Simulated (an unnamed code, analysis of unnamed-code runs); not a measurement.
**Be_Al in AlN (P6_3mc), charge −1**

Wanted: the geometry of Be_Al at charge −1 in AlN (P6_3mc), and the states that it brings. We take a cell of 96 host atoms with 1 Al taken out and 1 Be put in.

Main program and level: unnamed code; plane-wave PAW DFT, LDA; relaxation and single points of a defect supercell at fixed charge in a uniform background.

### 1. Starting point

The cell holds 96 atoms: 47 Al, 48 N and 1 Be. Its edges and angles: a = 10.700 Å, b = 10.700 Å, c = 9.887 Å, α = 90.0°, β = 90.0°, γ = 120.0°. It derives from AlN (space group P6_3mc). Nearest the centre at fractional (0.667, 0.667, 0.499): Be77 at 0.00 Å, N82 at 1.88 Å, N84 at 1.88 Å, N83 at 1.88 Å, N92 at 1.89 Å, Al85 at 3.05 Å, Al73 at 3.05 Å, Al87 at 3.05 Å. The cell carries charge −1.

Known beforehand: the electronic dielectric constant, (4.50, 4.50, 4.73), and the static one, (8.21, 8.21, 9.77), from a response run on this crystal (DFPT, PBEsol) at that run's own cell.

The cell's shortest repeat is 9.9 Å.

### 2. Relaxing the atoms, LDA

Random displacements of about 0.05 Å break the site symmetry at the start, so that the relaxation can reach a distorted minimum if there is one. Forces are taken at the zone centre alone. The cell holds 1 electron more than the neutral one, with a uniform background that keeps it neutral on the whole.

File qm1.relax_smeared/input.yaml:

```yaml
crystal:
  lattice:
    - [4.63315671, 2.67495427, 0.0]
    - [-4.63315671, 2.67495427, 0.0]
    - [0.0, 0.0, 4.94327145]
  atoms:
    - { symbol: Al, position: [0.0, 0.33333333, 0.49700755] }
    - { symbol: Al, position: [0.33333333, 0.0, 0.49700755] }
    - { symbol: Al, position: [0.66666667, 0.66666667, 0.49700755] }
    - { symbol: Al, position: [0.0, 0.66666667, 0.99700755] }
    - { symbol: Al, position: [0.33333333, 0.33333333, 0.99700755] }
    - { symbol: Al, position: [0.66666667, 0.0, 0.99700755] }
    - { symbol: "N", position: [0.0, 0.66666667, 0.37899245] }
    - { symbol: "N", position: [0.33333333, 0.33333333, 0.37899245] }
    - { symbol: "N", position: [0.66666667, 0.0, 0.37899245] }
    - { symbol: "N", position: [0.0, 0.33333333, 0.87899245] }
    - { symbol: "N", position: [0.33333333, 0.0, 0.87899245] }
    - { symbol: "N", position: [0.66666667, 0.66666667, 0.87899245] }
  supercell: [2, 2, 2]
  defects: [{ substitution: { at: 76, symbol: Be } }]
total_charge: -1
basis:
  ecutwfc: 420
  xc_grid: 2
hamiltonian:
  xc: lda
kpoints:
  mp_grid: { grid: [1, 1, 1] }
scf:
  occupations: { method: fermi_dirac, width: 0.01 }
  max_iter: 100
output:
  forces: true
  charged_corrections: { epsilon: [4.5, 4.5, 4.73], static_epsilon: [8.21, 8.21, 9.77] }
relax:
  f_tol: 0.01
  max_steps: 80
  random_displacement: { amplitude: 0.05, seed: 7285 }
checkpoint:
  write: "../qm1.relax_smeared.run"
  compress: false
  write_wavefunctions: true
  write_every: 100000
```

Launch:

```sh
$ dft run input.yaml --threads 4 --pin off --max-ram 8478MiB --backend cpu --events-out ev --progress --plain --runs-dir out
```

Numbers of over 12 decimals in the logs are rounded to 6 here.

Log:

```text
[... repeated set-up lines and file paths are left out, and long positions are rounded to six places ...]
Engine: dft, aarch64-unknown-linux-gnu
Pseudopotentials: kind: paw
Pseudopotential: Al, paw, valence charge 3, recommended cutoff 420 eV (normal), Al.paw
Pseudopotential: N, paw, valence charge 5, recommended cutoff 420 eV (normal), N.paw
Pseudopotential: Be, paw, valence charge 2, recommended cutoff 420 eV (normal), Be.paw
Functional definition: SPW92
  exchange = slater_x
  correlation = pw_c
Crystal: 96 atoms, lattice volume = 980.230 Å³
Basis set: ecut = 420 eV, 19239 PW (Γ), exchange–correlation on 144×144×144 points (8 copies of the dense FFT grid, shifted against one another)
Bands: 288, of which v1, the nominal top of the filled ones, is band 192 counted from 1 (191 counted from 0)
Symmetry: 1 space group operations
k-points: 1
Non-local potential: Al, projectors of the file, l = 0: 2, l = 1: 2, l = 2: 1
Non-local potential: N, projectors of the file, l = 0: 2, l = 1: 2, l = 2: 1
Non-local potential: Be, projectors of the file, l = 0: 2, l = 1: 2, l = 2: 1
PAW form: soft (Blöchl's): semilocal exchange-correlation on the pseudo side does not see the compensation charge
PAW frozen core: Al, regenerated for the run's functional, and the local potential with it (the file was generated under x = pbe(κ = 0.804, μ = 0.219515), c = pbe(β = 0.066725))
PAW frozen core: N, regenerated for the run's functional, and the local potential with it (the file was generated under x = pbe(κ = 0.804, μ = 0.219515), c = pbe(β = 0.066725))
PAW frozen core: Be, regenerated for the run's functional, and the local potential with it (the file was generated under x = pbe(κ = 0.804, μ = 0.219515), c = pbe(β = 0.066725))
PAW one-centre angular grid: Al, 110 points (default); XC on 64 Gauss nodes
PAW one-centre angular grid: N, 110 points (default); XC on 64 Gauss nodes
PAW one-centre angular grid: Be, 110 points (default); XC on 64 Gauss nodes
Initial density: superposition of atomic densities (neutral atoms scaled as one to the charged cell's electrons: chi_scale 0, normalization atom), corrected by the library's trained network
Initial wavefunctions: pseudopotential atomic-orbital guess
Functional: x = slater, c = lda
SCF iter   1: F=—  HF=-42275.355913 eV  |F-HF|=—  |Δ(HF+E_count)|=         —  Δρ=1.18e-2  dr2=1.56e0  ethr=1.77e-3  ⟨swp⟩=6.0  Hψ=1320  notcnv=0  defer=42
preconditioner: auto → Resta (q_TF=auto, 2.334 Å⁻¹)  ε∞=4.2  [insulator: Δε(μ)=4.059 eV  Ē_g=13.016 eV  σ=0.010 eV  W_gap=1.00  n_scr=198 (ndim 8)  ℏωp=23.2 eV  f_vac=0.000  D(μ)=0.00/eV (n_scr^D=0)  ε∞_Penn≈4.2]
SCF iter   2: F=—  HF=-42274.881907 eV  |F-HF|=—  |Δ(HF+E_count)|=   4.74e-1  Δρ=3.32e-3  dr2=6.17e-2  ethr=4.07e-4  ⟨swp⟩=3.0  Hψ=475  notcnv=0  defer=87
SCF iter   3: F=—  HF=-42274.863392 eV  |F-HF|=—  |Δ(HF+E_count)|=   1.85e-2  Δρ=1.55e-3  dr2=1.46e-2  ethr=1.61e-5  ⟨swp⟩=2.0  Hψ=210  notcnv=0  defer=87
SCF iter   4: F=—  HF=-42274.857739 eV  |F-HF|=—  |Δ(HF+E_count)|=   5.65e-3  Δρ=1.67e-4  dr2=1.95e-4  ethr=3.81e-6  ⟨swp⟩=2.0  Hψ=311  notcnv=0  defer=87
SCF iter   5: F=—  HF=-42274.858713 eV  |F-HF|=—  |Δ(HF+E_count)|=   9.74e-4  Δρ=8.89e-5  dr2=7.22e-5  ethr=5.09e-8  ⟨swp⟩=2.0  Hψ=393  notcnv=0  defer=87
SCF iter   6: F=-42274.858696 eV  HF=-42274.858696 eV  |F-HF|=7.95e-7  |Δ(HF+E_count)|=   1.70e-5  Δρ=1.53e-5  dr2=1.47e-6  ethr=6.51e-10  ⟨swp⟩=3.0  Hψ=877  notcnv=0
SCF 1 converged in 6 iterations: F = -42274.858696 eV  dr2 = 1.47e-6
  greatest PAW one-centre occupation: 0.786 electrons in one spin orbital (limit 2), on the N atom at site 9 (counted from 0), in its partial waves of l = 0
relax step   1: F+E_penalty+E_count = -42274.85869564 eV  Δ(F+E_penalty+E_count) = +0.000e0 eV  max|allowed force component| = 1.995e0 eV/Å  Δτ_max = 0.0000 Å  (6 SCF iters, dr2 threshold 2.50e-6 eV, accepted)
[... the SCF cycles and remarks between the steps are left out from here to the last step ...]
relax step   2: F+E_penalty+E_count = -42276.80972315 eV  Δ(F+E_penalty+E_count) = -1.951e0 eV  max|allowed force component| = 1.074e0 eV/Å  Δτ_max = 0.0784 Å  (6 SCF iters, dr2 threshold 1.00e-4 eV, accepted)
relax step   3: F+E_penalty+E_count = -42277.60357881 eV  Δ(F+E_penalty+E_count) = -7.939e-1 eV  max|allowed force component| = 1.779e-1 eV/Å  Δτ_max = 0.0690 Å  (6 SCF iters, dr2 threshold 7.21e-5 eV, accepted)
relax step   4: F+E_penalty+E_count = -42277.61587677 eV  Δ(F+E_penalty+E_count) = -1.230e-2 eV  max|allowed force component| = 1.590e-2 eV/Å  Δτ_max = 0.0159 Å  (5 SCF iters, dr2 threshold 1.98e-6 eV, accepted)
SCF iter   1: F=—  HF=-42277.615079 eV  |F-HF|=—  |Δ(HF+E_count)|=         —  Δρ=8.56e-5  dr2=9.19e-5  ethr=4.44e-7  ⟨swp⟩=5.0  Hψ=663  notcnv=0  defer=87
SCF iter   2: F=—  HF=-42277.616034 eV  |F-HF|=—  |Δ(HF+E_count)|=   9.55e-4  Δρ=4.20e-5  dr2=2.16e-5  ethr=2.39e-8  ⟨swp⟩=1.0  Hψ=332  notcnv=0  defer=87
SCF iter   3: F=—  HF=-42277.616027 eV  |F-HF|=—  |Δ(HF+E_count)|=   6.72e-6  Δρ=1.67e-5  dr2=2.52e-6  ethr=5.64e-9  ⟨swp⟩=2.0  Hψ=346  notcnv=0  defer=87
SCF iter   4: F=—  HF=-42277.616027 eV  |F-HF|=—  |Δ(HF+E_count)|=   6.49e-7  Δρ=3.77e-6  dr2=1.58e-7  ethr=6.56e-10  ⟨swp⟩=2.0  Hψ=391  notcnv=0  defer=87
SCF iter   5: F=-42277.616027 eV  HF=-42277.616027 eV  |F-HF|=1.25e-8  |Δ(HF+E_count)|=   3.86e-8  Δρ=1.20e-6  dr2=1.58e-8  ethr=2.60e-11  ⟨swp⟩=3.0  Hψ=676  notcnv=0
SCF 5 converged in 5 iterations: F = -42277.616027 eV  dr2 = 1.58e-8
relax step   5: F+E_penalty+E_count = -42277.61602666 eV  Δ(F+E_penalty+E_count) = -1.499e-4 eV  max|allowed force component| = 8.627e-4 eV/Å  Δτ_max = 0.0014 Å  (5 SCF iters, accepted)
NSCF: frozen V_eff on 1 k-points
the band table was solved once a step of the walk had ended and its energy, with any forces and stress, was formed, with the checks that follow a solve (1393 applications of the Hamiltonian). They found nothing against the state; [...]
SCF converged after 5 iterations
Free energy (F): -42277.616027 eV
Harris-Foulkes:  -42277.616027 eV  (|F-HF|=1.25e-8)
Internal energy: -42277.616027 eV  (E = F + TS)
E sigma→0 (E₀):  -42277.616027 eV
Fermi energy:    9.292702 eV
--- Per-component energies (eV) ---
  E_band       = 689.224205
  E_kinetic    = 7668.887749
  E_local      = -10697.044049  (includes V_loc(G=0)·N_el)
  E_nonlocal   = 2760.829304
  E_hartree    = 3659.956373
  E_xc         = -4825.368836
  E_vxc        = -5176.712051  (∫ρ·V_xc dr)
  E_paw        = -26592.998901  (= ΣΔE_a)
  E_vpaw       = -1186.654458  (= ΣTr[D̂ρ^β])
  E_aug_tail   = 0.004377  (compensation charges beyond the density's cutoff)
  E_ewald      = -14258.373122
  E_core_change = 6.491078  (= ΣΔE_core)
  E_smearing   = -0.000000  (= −TS)
  E_closure    = -0.000000  (closes the sum)
  E_deformation_potential = -17.453767  (in the stress; not in F)
  Σ components = -42277.616027   (vs F -42277.616027, Δ=0.00e0)
--- Forces (eV/Å), atoms counted from 1 ---
  atom   1  Al     0.00054825    -0.00015223     0.00023276
  atom   2  Al    -0.00030621    -0.00027002     0.00004753
  [... 70 atoms left out ...]
  atom  73  Al    -0.00024568    -0.00025353    -0.00060089
  [... 1 atom left out ...]
  atom  75  Al     0.00021237     0.00010415    -0.00049994
  [... 1 atom left out ...]
  atom  77  Be    -0.00040967     0.00049796    -0.00074921
  [... 4 atoms left out ...]
  atom  82  N      0.00053729    -0.00001575     0.00038836
  atom  83  N     -0.00049069     0.00060299     0.00086291
  atom  84  N      0.00018242    -0.00084977     0.00064711
  atom  85  Al     0.00038826    -0.00007381    -0.00034527
  atom  86  Al    -0.00016126    -0.00002434    -0.00020541
  atom  87  Al     0.00037428    -0.00001146    -0.00036295
  [... 4 atoms left out ...]
  atom  92  N     -0.00006917    -0.00006688    -0.00024194
  [... 4 atoms left out ...]
  max |Σ_I F_I| component: 1.71e-5 eV/Å
--- Charged-cell corrections in eV (Makov–Payne, q = -1.000 e, ε = [8.210, 8.210, 9.770]) ---
  F (periodic)     = -42277.616027  (uncorrected; the corrections below are reported, never added to it)
  E_corr1          = +0.237661  (monopole, q²α_M/2ε̄L, of the cell on which ε is isotropic)
  F Makov-Payne    = -42277.378365  (F + E_corr1; no measured alignment; for a localised charge, not one spread in a band: unchecked)
  no potential alignment in this run, which stands beside a crystal: run the host's input off dft write-host-input, and read the two finished runs by dft place-levels (neither reads a slab, a wire or a sheet, whose cell leaves a vacuum)
--- Band table (eV) ---
  k-point 0: bands = ["-8.1331", "-7.2221", "-7.1882", "-7.1653", [... 280 left out ...] "17.3499", "17.5396", "17.6989", "17.8573"]
--- Relaxed structure (5 steps of the walk, 5 accepted, 0 SCFs on fresh bases) ---
  F+E_penalty+E_count = -42277.61602666 eV   max|allowed force component| = 8.627e-4 eV/Å
  atoms:
    - { symbol: Al, position: [-0.000459, 0.165315, 0.249169] }
    - { symbol: Al, position: [0.166032, -0.001171, 0.249169] }
    [... 70 atoms left out ...]
    - { symbol: Al, position: [0.503131, 0.666251, 0.253066] }
    [... 1 atom left out ...]
    - { symbol: Al, position: [0.830796, 0.830083, 0.253064] }
    [... 1 atom left out ...]
    - { symbol: Be, position: [0.666961, 0.666244, 0.501326] }
    [... 4 atoms left out ...]
    - { symbol: N, position: [0.506083, 0.666254, 0.442254] }
    - { symbol: N, position: [0.666962, 0.505366, 0.442246] }
    - { symbol: N, position: [0.827846, 0.827134, 0.442250] }
    - { symbol: Al, position: [0.503080, 0.666254, 0.744083] }
    - { symbol: Al, position: [0.666963, 0.502366, 0.744084] }
    - { symbol: Al, position: [0.830843, 0.830134, 0.744085] }
    [... 4 atoms left out ...]
    - { symbol: N, position: [0.666962, 0.666249, 0.683939] }
    [... 4 atoms left out ...]
```

It took 32 s on 4 threads of Arm Neoverse V1, shared host; peak memory 1.2 GiB; 2 min of CPU time.

Relaxation path:

| step | energy less that of the first step (eV) | largest force component (eV/Å) |
| --- | --- | --- |
| 1 | 0.0000 | 1.9950 |
| 2 | -1.9510 | 1.0744 |
| 3 | -2.7449 | 0.1779 |
| 4 | -2.7572 | 0.0159 |
| 5 | -2.7573 | 0.0009 |

The atoms that moved most (Å, from the sites as typed, ahead of the random displacement, the mean shift of all atoms taken out):

| atom | dx | dy | dz | length |
| --- | --- | --- | --- | --- |
| N82 | 0.054 | 0.031 | 0.026 | 0.067 |
| N84 | 0.000 | -0.062 | 0.026 | 0.067 |
| N83 | -0.054 | 0.031 | 0.026 | 0.067 |
| N92 | 0.000 | 0.000 | -0.056 | 0.056 |
| Al73 | 0.026 | 0.015 | 0.044 | 0.054 |
| Al75 | 0.000 | -0.030 | 0.044 | 0.054 |
| Al74 | -0.026 | 0.015 | 0.044 | 0.054 |
| Al87 | 0.000 | -0.030 | -0.044 | 0.054 |

The largest force component ends at 0.0009 eV/Å, within the tolerance of 0.01 eV/Å. The energy fell by 2.76 eV, counted from the randomly displaced start.

Neighbours of Be77 at the end:

| atom | distance (Å) |
| --- | --- |
| N92 | 1.805 |
| N83 | 1.818 |
| N82 | 1.818 |
| N84 | 1.818 |
| Al86 | 2.972 |
| Al85 | 2.972 |
| Al87 | 2.972 |
| Al73 | 3.016 |
| Al74 | 3.016 |
| Al75 | 3.016 |
| Al52 | 3.045 |
| Al78 | 3.045 |
| Al30 | 3.045 |
| Al28 | 3.045 |
| Al76 | 3.045 |
| Al54 | 3.045 |

(Part 1 of 2 ends here.)

[Logs are printed without paths, hosts, clocks, repeated set-up lines and the standing remarks that a program may print on its own settings, such as how far it seeks lower states.]

[Hosts, paths, dates, database ids (printed as entryN), source tags and the programs' standing remarks are cut or masked in the printed files.]

[A defect's name tells the site on which it was built; relaxed atoms can leave that site.]

[For some hosts the program warned that the k-mesh of the response run may be too coarse for force constants and the static dielectric constant; such warnings are not shown here.]
